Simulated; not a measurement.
## Te2Mo (2H monolayer): the gap up the ladder of methods

Wanted: a ladder of band gaps for Te2Mo (2H monolayer), cheapest first.

Method: density functionals, hybrids and G0W0, plane waves, PAW.

**Experimental background.**

- Gap 1.352 ± 0.003 eV: free-particle direct gap at K; magneto-absorption of Rydberg excitons; 4 K; monolayer (exfoliated monolayer encapsulated in hBN; kappa assumed 4.4) (“Revealing exciton masses and dielectric properties of monolayer semiconductors with high magnetic fields”, 2019, pmc:6744484).

- Gap 1.175 eV: optical gap, A:1s exciton energy at zero field; optical transmission; 4 K; monolayer (exfoliated monolayer encapsulated in hBN) (“Revealing exciton masses and dielectric properties of monolayer semiconductors with high magnetic fields”, 2019, pmc:6744484).

- Gap 1.9 eV: quasiparticle gap from dI/dV spectrum; scanning tunneling spectroscopy; 9 K; monolayer (MBE-grown monolayer on HOPG, 1H domain) on HOPG (“Electronic Janus lattice and kagome-like bands in coloring-triangular MoTe2 monolayers”, 2023, pmc:10562484).

- Gap 1.1 eV: direct optical gap (A exciton) from PL; photoluminescence; 300 K; monolayer (exfoliated monolayer on 90 nm SiO2/Si) on SiO2/Si (“Direct versus indirect band gap emission and exciton-exciton annihilation in atomically thin molybdenum ditelluride (MoTe2)”, 2016, arxiv:1602.03071).

Report form: the programs' logs are mostly left out.

In doubt: masses and optical values from hybrid runs of this build are listed as unsure (step 8), which bears on the screening that GW takes from such a start.

## 1. Set-up

The cell holds 3 atoms: 1 Mo and 2 Te. Cell: a = 3.555 Å, b = 3.555 Å, c = 30.400 Å, α = 90.0°, β = 90.0°, γ = 120.0°. Vacuum lies along c.

The structure was relaxed with PBE. The runs that relaxed it are not among those shown. Spin-orbit coupling is left out unless a step names it. The default PAW set here is soft_2. Its files were made with PBE. The Coulomb interaction is cut off across the vacuum.

## 2. PBE on the 6×6×1 mesh

The cheap functional maps the bands first; the places of the edges decide which points the dearer methods must see.

This step: DFT, PBE, plane waves, PAW.

Input file input.yaml:

```yaml
crystal:
  lattice:
    - [3.5550178363, 0.0, 0.0]
    - [-1.7775089182, 3.0787357571, 0.0]
    - [0.0, 0.0, 30.4]
  atoms:
    - { symbol: Mo, position: [0.3333333333, 0.6666666667, 0.5] }
    - { symbol: Te, position: [0.6666666667, 0.3333333333, 0.5594686411] }
    - { symbol: Te, position: [0.6666666667, 0.3333333333, 0.4405313589] }
  periodic: [true, true, false]
kpoints:
  mp_grid: { grid: [6, 6, 1] }
  band_path:
    path:
      - [0, 0, 0]
      - [0.5, 0, 0]
      - [0.3333333333333, 0.3333333333333, 0]
      - [0, 0, 0]
    npoints: 10
hamiltonian:
  xc: pbe
scf:
  occupations: { method: fermi_dirac, width: 0.02 }
  n_extra_bands: 5
output:
  eigenvalues: true
  forces: true
  stress: true
  write_density: true
  write_potential: true
  elf: true
  volumetric_format: npy
```

On the command line:

```sh
$ dft run input.yaml --threads 3 --pin off --max-ram 92160MiB --backend cuda --events-out ev --progress --plain --runs-dir out --devices 1 --max-vram 13GiB
```

The job ended after 11 s (1 × NVIDIA H100 80GB HBM3 (shared by 6 runs) with 3 threads of AMD EPYC 7R13 (Zen 3), shared host; peak memory 1 GiB).

Numbers from this step:

| Item | Value |
| --- | --- |
| filled bands | 23 |
| gap | 1.076 eV |
| valence top at | K |
| conduction bottom at | K |
| least direct gap | 1.076 eV |
| cell height | 30.40 Å |
| thickness between outer atoms | 3.616 Å |
| ionisation potential (top face) | 4.869 eV |
| electron affinity (top face) | 3.793 eV |

The gap is direct, at (0.333, 0.333, 0.000).

## 3. PBE+SOC on the 9×9×1 mesh

The many-body steps leave out spin-orbit coupling, so its effect is taken from a two-component run, with twice the bands.

This step: DFT, PBE with spin-orbit coupling, plane waves, PAW.

input.yaml, the sections that differ from step 2:

```yaml
kpoints:
  mp_grid: { grid: [9, 9, 1] }
  band_path:
    path:
      - [0, 0, 0]
      - [0.5, 0, 0]
      - [0.3333333333333, 0.3333333333333, 0]
      - [0, 0, 0]
    npoints: 10
scf:
  occupations: { method: fermi_dirac, width: 0.02 }
  n_extra_bands: 10
magnetization:
  noncollinear: true
  spin_orbit: true
output:
  eigenvalues: true
  forces: true
  stress: true
# crystal, hamiltonian: as in step 2
```

The job ended after 14 s (1 × NVIDIA H100 80GB HBM3 (shared by 6 runs) with 3 threads; peak memory 1.4 GiB; 20 s of CPU time).

Numbers from this step:

```
filled bands                    : 46
gap                             : 0.9439 eV
valence top at                  : K
conduction bottom at            : K
least direct gap                : 0.9439 eV
cell height                     : 30.40 Å
thickness between outer atoms   : 3.616 Å
ionisation potential (top face) : 4.737 eV
electron affinity (top face)    : 3.793 eV
```

The gap stands −0.13 eV against PBE.

## 4. r2SCAN on the 9×9×1 mesh

r2SCAN sits between gradient functionals and hybrids in what it does to gaps, at little more than semilocal cost.

This step: DFT, r2SCAN, plane waves, PAW.

Input file input.yaml:

```yaml
crystal:
  lattice:
    - [3.5550178363, 0.0, 0.0]
    - [-1.7775089182, 3.0787357571, 0.0]
    - [0.0, 0.0, 30.4]
  atoms:
    - { symbol: Mo, position: [0.3333333333, 0.6666666667, 0.5] }
    - { symbol: Te, position: [0.6666666667, 0.3333333333, 0.5594686411] }
    - { symbol: Te, position: [0.6666666667, 0.3333333333, 0.4405313589] }
  periodic: [true, true, false]
kpoints:
  mp_grid: { grid: [9, 9, 1] }
  band_path:
    path: [[0.0, 0.0, 0.0], [0.5, 0.0, 0.0], [0.3333333333, 0.3333333333, 0.0]]
    npoints: 1
hamiltonian:
  xc: r2scan
scf:
  occupations: { method: fixed }
  n_extra_bands: 5
output:
  eigenvalues: true
  forces: true
  stress: true
  write_density: true
  write_potential: true
  elf: true
  volumetric_format: npy
```

Elapsed: 13 s, on 1 × NVIDIA H100 80GB HBM3 (shared by 6 runs) with 3 threads; peak memory 1.4 GiB; 7.3 s of CPU time.

Numbers from this step:

* gap: 1.154 eV
* valence top at: K
* conduction bottom at: K
* least direct gap: 1.154 eV
* ionisation potential (top face): 5.011 eV
* electron affinity (top face): 3.858 eV

The gap stands +0.08 eV against PBE.

## 5. HSE06 on the 6×6×1 mesh

The screened hybrid is the usual rung above semilocal functionals: a quarter of exact exchange, cut off beyond a few ångström.

This step: DFT, HSE06, plane waves, PAW.

input.yaml: that of step 4 with these lines changed.

```diff
@@ -11,3 +11,3 @@
 kpoints:
-  mp_grid: { grid: [9, 9, 1] }
+  mp_grid: { grid: [6, 6, 1] }
   band_path:
@@ -16,3 +16,3 @@
 hamiltonian:
-  xc: r2scan
+  xc: hse06
 scf:
@@ -20,9 +20,4 @@
   n_extra_bands: 5
+  convergence: { dr2_threshold: 1.0e-10 }
 output:
   eigenvalues: true
-  forces: true
-  stress: true
-  write_density: true
-  write_potential: true
-  elf: true
-  volumetric_format: npy
```

Run time: 26 s. Hardware: 1 × NVIDIA H100 80GB HBM3 (shared by 6 runs) with 3 threads; peak memory 1.6 GiB.

Numbers from this step:

```
gap                             : 1.494 eV
valence top at                  : K
conduction bottom at            : K
least direct gap                : 1.494 eV
ionisation potential (top face) : 5.196 eV
electron affinity (top face)    : 3.702 eV
```

The gap stands +0.42 eV against PBE.

## 6. PBE0 on the 6×6×1 mesh

PBE0 keeps its quarter of exact exchange at all distances, which suits crystals with ε∞ near 4 best.

This step: DFT, PBE0, plane waves, PAW.

input.yaml: that of step 5 with these lines changed.

```diff
@@ -16,3 +16,3 @@
 hamiltonian:
-  xc: hse06
+  xc: pbe0
 scf:
@@ -20,3 +20,2 @@
   n_extra_bands: 5
-  convergence: { dr2_threshold: 1.0e-10 }
 output:
```

It took 28 s on 1 × NVIDIA H100 80GB HBM3 (shared by 6 runs) with 3 threads; peak memory 1.5 GiB.

This step gave:

* gap: 2.146 eV
* valence top at: K
* conduction bottom at: K
* least direct gap: 2.146 eV
* ionisation potential (top face): 5.528 eV
* electron affinity (top face): 3.382 eV

The gap stands +1.07 eV against PBE.

## 7. G0W0@PBE, 9×9×1 mesh, 871 empty bands, screening to 110 eV

G0W0 replaces the xc potential by the self-energy, built once from these orbitals. Only a window of levels is corrected, while the sums run over the empty bands that the input names.

This step: G0W0 on PBE, plane waves, PAW.

input.yaml: that of step 6 with these lines changed.

```diff
@@ -11,12 +11,13 @@
 kpoints:
-  mp_grid: { grid: [6, 6, 1] }
-  band_path:
-    path: [[0.0, 0.0, 0.0], [0.5, 0.0, 0.0], [0.3333333333, 0.3333333333, 0.0]]
-    npoints: 1
+  mp_grid: { grid: [9, 9, 1] }
 hamiltonian:
-  xc: pbe0
+  xc: pbe
 scf:
   occupations: { method: fixed }
-  n_extra_bands: 5
-output:
-  eigenvalues: true
+  convergence: { dr2_threshold: 1.0e-10 }
+gw:
+  n_empty_bands: 871
+  ecut_chi: 110.0
+  qp_bands: [v2, c2]
+  qp_kpoints: band_edges
+  screening: { model: contour_deformation }
```

The job ended after 2.2 min (1 × NVIDIA H100 80GB HBM3 (shared by 6 runs) with 3 threads; peak memory 4.3 GiB; 3.7 min of CPU time).

Numbers from this step:

```yaml
bands_summed: 894
plane_waves_in_the_screening_matrix: 777
g0w0_gap_on_the_mesh: 1.604 eV
k_of_the_valence_top: 0.3333, 0.3333, 0
k_of_the_conduction_bottom: 0.3333, 0.3333, 0
starting_gap_on_the_mesh: 1.078 eV
least_direct_g0w0_gap_on_the_computed_points: 1.604 eV
```

The gap on the mesh goes from 1.08 eV to 1.60 eV, a correction of +0.53 eV. Between the two edge states, bare exchange in place of the xc potential would open the gap by 4.30 eV, and correlation takes back 3.78 eV.

## 8. G0W0@HSE06, 9×9×1 mesh, 405 empty bands, screening to 66 eV

One-shot GW remembers its start. Another functional's orbitals and levels show by how much. Bands and cutoff are not those of the step before, so part of the change comes from them.

This step: G0W0 on HSE06, plane waves, PAW.

input.yaml: that of step 7 with these lines changed.

```diff
@@ -13,9 +13,8 @@
 hamiltonian:
-  xc: pbe
+  xc: hse06
 scf:
   occupations: { method: fixed }
-  convergence: { dr2_threshold: 1.0e-10 }
 gw:
-  n_empty_bands: 871
-  ecut_chi: 110.0
+  n_empty_bands: 405
+  ecut_chi: 66.0
   qp_bands: [v2, c2]
```

Wall time 3.1 min (1 × NVIDIA H100 80GB HBM3 (shared by 6 runs) with 3 threads); peak memory 2.9 GiB; 4.1 min of CPU time.

Numbers from this step:

| Quantity | Value |
| --- | --- |
| bands summed | 428 |
| plane waves in the screening matrix | 419 |
| G0W0 gap on the mesh | 1.802 eV |
| k of the valence top | 0.3333, 0.3333, 0 |
| k of the conduction bottom | 0.3333, 0.3333, 0 |
| starting gap on the mesh | 1.490 eV |
| least direct G0W0 gap on the computed points | 1.802 eV |

Against the run with 9×9×1 mesh, 871 empty bands, screening to 110 eV on PBE, the gap moves by +0.20 eV, while the start moved by +0.41 eV.

## 9. The ladder

Times are wall times on 1 × NVIDIA H100 80GB HBM3 (shared by 6 runs) with 3 threads of AMD EPYC 7R13 (Zen 3), shared host, good to a factor of about two. G0W0 rows are gaps on the mesh, lowered by the amount that the mesh misses the start's edges, a rough step that assumes the same correction there, and left as they are where G0W0 moved an edge. Each GW time includes its own self-consistent start, and the row with a band path holds that path's cost.

```csv
level,mesh,"empty bands, cutoff",gap (eV),least direct gap (eV),time
PBE,6×6×1,-,1.08,1.08,11 s
PBE+SOC,9×9×1,-,0.94,0.94,14 s
r2SCAN,9×9×1,-,1.15,1.15,13 s
HSE06,6×6×1,-,1.49,1.49,26 s
PBE0,6×6×1,-,2.15,2.15,28 s
G0W0@PBE,9×9×1,"871, 110 eV",1.60,-,2.2 min
G0W0@HSE06,9×9×1,"405, 66 eV",1.80,-,3.1 min
```

## 10. What came out

| Property | Result |
| --- | --- |
| PBE | 1.08 eV |
| PBE+SOC | 0.94 eV |
| r2SCAN | 1.15 eV |
| HSE06 | 1.49 eV |
| PBE0 | 2.15 eV |
| G0W0@PBE | 1.60 eV (894 bands) |
| G0W0@HSE06 | 1.80 eV (428 bands) |
| how G0W0 is read | gap on the mesh, lowered by the amount that the mesh misses the start's edges, a rough step that assumes the same correction there |
| known limits | not at the basis limit; coarse mesh for a sheet; no spin-orbit coupling |

**Reading.** The lowest rung within 0.25 eV of G0W0@PBE is HSE06 (1.49 eV). Of the functionals, HSE06 lies nearest G0W0@PBE (−0.11 eV), at 0.20 times its time. The G0W0 values span 0.20 eV over their starting points, which themselves span 0.41 eV; the highest and lowest are at different counts of bands, so the spread is not like for like. PBE0 lies 0.65 eV above HSE06, from the long-range exchange that HSE06 screens away. Spin-orbit coupling changes the PBE gap by −0.13 eV; only rows marked SOC hold it. The G0W0 rows differ in bands and cutoff, so their differences hold a basis part of either sign. Against experiment, by G0W0@PBE: the direct gap of 1.60 eV lies +0.25 eV from the measured 1.352 ± 0.003 eV (electronic, 4 K, encapsulated, 2019); the direct gap of 1.60 eV lies +0.43 eV from the measured 1.175 eV (exciton, 4 K, encapsulated, 2019); the gap of 1.60 eV lies −0.30 eV from the measured 1.9 eV (electronic, 9 K, on HOPG, 2023); the direct gap of 1.60 eV lies +0.50 eV from the measured 1.1 eV (exciton, 300 K, on SiO2/Si, 2016). An exciton line or allowed optical edge lies below the quasiparticle gap by the binding energy; a forbidden edge can push the onset above it. The computed sheet is free-standing; a substrate or cover screens it further and lowers both gap and binding, while the exciton line moves little. The calculation has static nuclei and no excitons; a measured gap holds zero-point and thermal motion, which mostly lowers it. Bands and cutoff are finite, so the gap is not at the basis limit. The miss can reach some tenths of an eV and take either sign; the mesh is an error of its own. The mesh in the plane is coarse for a sheet; gap and any exciton binding can still move on denser ones.

[Paths, hosts, dates, memory and timing lines, banners, echoed tables and standing remarks are left out of the program output.]

[Logs are printed without paths, hosts, clocks, repeated set-up lines and the standing remarks that a program may print on its own settings, such as how far it seeks lower states.]

[Runs of the session that timed out or met a known fault of the program may be left out.]

[Cells called generated may have been cut or substituted from an entry of the Crystallography Open Database or the Materials Project.]

[Hosts, paths, dates, database ids (printed as entryN), source tags and the programs' standing remarks are cut or masked in the printed files.]
